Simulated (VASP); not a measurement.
# Bulk modulus and pressure derivative of tetragonal WSi₂ from a normalised-stress plot, tested on a withheld compression

Tungsten disilicide in its tetragonal form is a stiff, refractory metal, and the stress it carries in a bonded layer or a composite depends on its bulk modulus. I have computed pressures at six volumes and want the modulus B₀ and its pressure derivative B' from them by hand. As a test, I also want the pressure at a smaller volume that I keep out of the fit.

## From energy to a straight line

I measure compression by the Eulerian strain, positive when the crystal is squeezed:

f = [(V₀/V)^(2/3) − 1]/2

The energy has its minimum at f = 0, so its expansion starts with f². I stop after the cubic term, because the strains are only about two hundredths:

E = E₀ + (9/2)B₀V₀f²[1 + αf]

Differentiating gives

dE/df = 9B₀V₀f[1 + (3/2)αf]

Since V = V₀(1 + 2f)^(−3/2),

df/dV = −(1 + 2f)^(5/2)/(3V₀)

and the pressure is

P = −(dE/df)(df/dV) = 3B₀f(1 + 2f)^(5/2)[1 + (3/2)αf]

To identify α I form the modulus to first order in f:

B = −V dP/dV = [(1 + 2f)/3] dP/df ≈ B₀[1 + (12 + 3α)f]

With P ≈ 3B₀f, dB/dP at zero pressure is 4 + α, hence α = B' − 4. Dividing out the known factor leaves the normalised stress:

F = P/[3f(1 + 2f)^(5/2)] = B₀ + (3/2)B₀(B' − 4)f

The intercept is the modulus, and a level line would mean B' = 4.

## The volume of zero pressure

| quantity | symbol | value | unit | origin |
| --- | --- | --- | --- | --- |
| volume an atom at the scale 0.98 | V(-) | 12.9582 | Å³ | computed [1] |
| pressure there (a third of the trace of the stress) | P(-) | 5.170 | GPa | computed [1] |
| volume an atom at the scale 1 | V_c | 13.2227 | Å³ | computed [1] |
| pressure there (a third of the trace of the stress) | P_c | 0 | GPa | computed [1] |
| volume an atom at the scale 1.02 | V(+) | 13.4871 | Å³ | computed [1] |
| pressure there (a third of the trace of the stress) | P(+) | −4.637 | GPa | computed [1] |
| volume an atom of the withheld run | V^* | 12.4293 | Å³ | from the cell |

[1] Computed: VASP 6.6.1, plane waves and PAW, Kohn-Sham DFT, PBE with D3(BJ).

V₀ must come first, since every f depends on it. Over the three middle rows a parabola is enough:

P = P_c + D₁(V − V_c) + ½D₂(V − V_c)²

The rows are equally spaced to within rounding, so the outer two give the slope at the middle:

D₁ = (−4.637 − 5.170)/(13.4871 − 12.9582) = −18.54 GPa/Å³

As a check of size, −V₀D₁ is roughly 13 × 19 ≈ 250 GPa, reasonable for a refractory silicide. The curvature is

D₂ = 2 × [(−4.637 − 0)/(13.4871 − 13.2227) − (0 − 5.170)/(13.2227 − 12.9582)]/(13.4871 − 12.9582) = 7.59 GPa/Å⁶

Setting P = 0 and putting the linear root into the quadratic term gives

V₀ = V_c − P_c/D₁ − D₂(P_c/D₁)²/(2D₁)

Here P_c = 0, both corrections vanish, and V₀ = 13.2227 Å³.

## Fitting the line

The middle row would give F = 0/0, so I leave it out. For the most compressed of the other five, f = 0.01379 and

F = 10.934/[3 × 0.01379 × (1 + 2 × 0.01379)^(5/2)] = 246.9 GPa

The other rows follow in the same way.

Runs in the fit, with the Eulerian strain and the normalised stress; u = 100f less its mean, w = F less its mean; the sums of the last two columns are S_xx and S_xy (computed: VASP 6.6.1, plane waves and PAW, Kohn-Sham DFT, PBE with D3(BJ)):

| V (Å³ an atom) | P (GPa) | 100f | F (GPa) | u | w | u² | u·w |
| --- | --- | --- | --- | --- | --- | --- | --- |
| 12.6938 | 10.934 | 1.379 | 246.9 | 1.7378 | 2.86 | 3.0199 | 4.970 |
| 12.9582 | 5.170 | 0.678 | 245.8 | 1.0368 | 1.76 | 1.0750 | 1.825 |
| 13.4871 | −4.637 | −0.656 | 243.5 | −0.2972 | −0.54 | 0.0883 | 0.160 |
| 13.7516 | −8.794 | −1.290 | 242.6 | −0.9312 | −1.44 | 0.8671 | 1.341 |
| 14.0160 | −12.518 | −1.905 | 241.4 | −1.5462 | −2.64 | 2.3907 | 4.082 |
| sum |  | −1.794 | 1220.2 |  |  | 7.4410 | 12.378 |
| mean |  | −0.3588 | 244.04 |  |  |  |  |

I minimise the sum of squared deviations in F. The derivative with respect to the intercept sends the line through the mean point; the derivative with respect to the slope gives b = S_xy/S_xx:

b = 12.378/7.4410 = 1.66 GPa per unit of 100f

B₀ = 244.04 − 1.66 × (−0.3588) = 244.64 GPa

Since 100b = (3/2)B₀(B' − 4),

B' = 4 + 2 × 100 × 1.66/(3 × 244.64) = 4.45

Residuals of the line, F less (intercept + slope × 100f) (arithmetic):

| 100f | F | line | residual |
| --- | --- | --- | --- |
| 1.379 | 246.9 | 246.93 | −0.03 |
| 0.678 | 245.8 | 245.77 | 0.03 |
| −0.656 | 243.5 | 243.55 | −0.05 |
| −1.290 | 242.6 | 242.50 | 0.10 |
| −1.905 | 241.4 | 241.48 | −0.08 |

For the scatter I keep the residuals to one more decimal than the table prints, sum their squares, divide by 5 − 2 = 3 and take the root: s = 0.084 GPa.

## Predicting the withheld run

At 12.4293 Å³ an atom,

100f∗ = 100 × [(13.2227/12.4293)^(2/3) − 1]/2 = 2.106

The factor that turns F back into pressure is

c∗ = 3 × 0.02106 × (1 + 2 × 0.02106)^(5/2) = 0.07004

so the line predicts

P∗ = 0.07004 × (244.64 + 1.66 × 2.106) = 17.379 GPa

With B' held at 4, the slope term drops out:

P∗₂ = 0.07004 × 244.64 = 17.135 GPa

The error of a predicted F has three parts: the scatter of a new row, that of the mean, and that of the slope times the distance from the centre of the data. Added as squares, they give

σ_pred = 0.084 × √[1 + 1/5 + (2.106 + 0.3588)²/7.4410] = 0.12 GPa

σ_P = 0.07004 × 0.12 = 0.0084 GPa

| step | symbol | value | unit |
| --- | --- | --- | --- |
| slope of P in V at the middle row | D_1 | −18.54 | GPa/Å³ |
| curvature of P in V | D_2 | 7.59 | GPa/Å⁶ |
| volume of zero pressure | V_0 | 13.2227 | Å³ |
| slope of F in 100f | b | 1.66 | GPa |
| bulk modulus, the intercept | B_0 | 244.64 | GPa |
| scatter about the line | s | 0.084 | GPa |
| pressure derivative | B' | 4.45 | – |
| 100f at the withheld volume | 100f^* | 2.106 | – |
| factor that turns F into P there | c^* | 0.07004 | – |
| predicted pressure, third order | P^* | 17.379 | GPa |
| predicted pressure with B' fixed at 4 (a level line at the intercept) | P^*_2 | 17.135 | GPa |
| standard error of F at the withheld strain | σ_pred | 0.12 | GPa |
| the same as a pressure | σ_P | 0.0084 | GPa |

| quantity | by hand | reference | unit | hand value less reference |
| --- | --- | --- | --- | --- |
| pressure at the withheld volume, third-order line | 17.379 | 17.359 (a) | GPa | +0.020 (+0.1 %) |
| pressure there, second order (B' = 4) | 17.135 | 17.359 (a) | GPa | −0.22 (−1.3 %) |
| bulk modulus, against a third-order fit to the total energies of all seven volumes | 244.64 | 244.4 (b) | GPa | +0.24 (+0.1 %) |
| pressure derivative, against that fit | 4.45 | 4.44 (b) | – | +0.010 (+0.2 %) |
| volume of zero pressure, against the minimum of that fit | 13.2227 | 13.226 (b) | Å³ | −0.0033 (−0.0 %) |

(a) Full calculation of the withheld volume, by VASP 6.6.1, plane waves and PAW, Kohn-Sham DFT, PBE with D3(BJ).

(b) Full calculation: VASP 6.6.1, plane waves and PAW, Birch-Murnaghan fit, PBE with D3(BJ).

## What the misses say

All the references come from the same density-functional runs, so this tests the strain law and not the functional. The third-order line passes well: one step outside its range it is 0.1 % too high. Holding B' at 4 costs 1.3 % in the other direction, so the slope is needed.

The small excess is still more than twice σ_P. That ratio is only a guide, because the scatter of computed rows is misfit and rounding, not chance. In F the excess is 0.020/0.07 ≈ 0.3 GPa, more than rounding explains.

The main cause is a missing fourth-order term that bends F downwards: in the full calculation, before rounding, the slope of F falls steadily from the most expanded volume to the withheld one. To see how this acts on the prediction, suppose F contains qu², with u measured from the mean strain. The line absorbs chiefly its average, about 1.5q, leaving −1.5q at the centre and about 6q − 1.5q = 4.5q at the withheld strain. A bow of only 0.1 GPa at the centre therefore becomes a miss of about 0.3 GPa outside. Both end rows do lie below the line. The row nearest the centre does too, but rounding its small f leaves its F uncertain by about 0.2 GPa, enough to hide the bow.

An error in V₀ is not the main cause. It shifts every f by δV₀/(3V₀), and F by the share δf/f, with opposite signs on the two sides of V₀. P_c is zero to within 0.001 GPa, so V₀ is fixed to better than 10⁻⁴ Å³, which moves even the innermost rows by no more than about 0.1 GPa.

The minimum of the energy fit lies 0.0033 Å³ higher. Used in this plot, it would push the two innermost rows about 3 GPa in opposite directions and bend the line into a hyperbola, so V₀ has to come from the stresses themselves. Smearing of the occupations does not explain the offset, because its correction to the energy is nearly the same at every volume. The finite plane-wave basis is the likely source: the stress is taken with a fixed set of waves, while at a fixed cutoff the set grows with the volume, which lowers the energy of the larger cells a little and moves the minimum outwards.

This offset is also large enough to explain the difference in B₀. It corresponds to 0.0033 × 19 ≈ 0.06 GPa of pressure; multiplied by B', that lowers the modulus at the larger volume by about 0.3 GPa, the right sign and size. The two values of B' agree.

## Where the formula holds

The third-order line serves for a static lattice at strains up to about 0.02 in size. Under stronger compression the missing fourth-order term matters more, and a change of phase would need a new curve with its own V₀. At finite temperature, lattice vibrations add a pressure of their own and usually soften the crystal; the free energy at each temperature must then replace E.

The modulus is also that of uniform scaling, with the axial ratio c/a and the free silicon coordinate held fixed. Under true hydrostatic pressure both can relax, and the crystal is then somewhat softer than this B₀.

Wall times in the study that this comes from, which may hold more runs than are used here (VASP, Si2W, 3 atoms, cutoff 400 eV), all on 2 MPI ranks of Intel Xeon Platinum 8488C (Sapphire Rapids), shared host:

| run | level | k-mesh | runs | wall time |
| --- | --- | --- | --- | --- |
| cell relaxation | PBE+D3(BJ) | 10×10×10 | 2 | 35 to 60 s each |
| SCF | PBE+D3(BJ) | 10×10×10 | 7 | 19 to 34 s each |
| SCF and bands | PBE+D3(BJ) | 10×10×10 | 1 | 54 s |
| SCF and DOS | PBE+D3(BJ) | 14×14×14 | 1 | 73 s |
| SCF and bands | PBE+D3(BJ), spin-orbit | 8×8×8 | 1 | 2.8 min |

[Starting structures of one or more of these runs were taken from the Crystallography Open Database.]
